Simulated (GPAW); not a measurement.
# Calculated records

**Quasiparticle gap of NaYS2 (R-3m) in GPAW**

It takes space group R-3m (No. 166, trigonal). The conventional cell has a = 3.960 Å, b = 3.960 Å, c = 19.867 Å, α = 90.00°, β = 90.00°, γ = 120.00°. Na has 6 S at 2.91 Å nearest. Nearest to Y lie 6 S at 2.74 Å. S has 3 Y at 2.74 Å and 3 Na at 2.91 Å nearest. Farther neighbours and most contacts between anions are not listed.

* method: DFT, LDA, plane waves, PAW (and 1 further level or step)
* program: GPAW 26.7.0
* settings of one run: cutoff 450 eV, GPAW PAW setups 1.2.1 data release, 4×4×4 k-mesh, nbands 214
* cost: 3 runs, 3.2 min in all on 4 MPI ranks of Arm Neoverse V2, shared host (the runs of this entry)
* notes: The cell and positions come from the Crystallography Open Database and are kept as given unless a step says otherwise. Limits: no spin-orbit coupling. Bands and cutoff are finite, so the gap is not at the basis limit. The miss can reach some tenths of an eV and take either sign; the mesh is an error of its own.
* LDA gap: 2.11 eV, indirect
* G0W0 gap on the mesh: 3.55 eV
* GW settings: 4×4×4 mesh, 94 bands, screening to 60 eV, Godby-Needs plasmon pole
* known limits: not at the basis limit; no spin-orbit coupling

G0W0 moves the gap on the mesh from 2.11 eV to 3.55 eV (+1.44 eV), with Z of 0.79 and 0.82 at the edges. Only 2 of the mesh's irreducible points were corrected, so a valley elsewhere could overtake.

[Runs of the session that timed out or met a known fault of the program may be left out.]

[Hosts, paths, dates, database ids (printed as entryN), source tags and the programs' standing remarks are cut or masked in the printed files.]
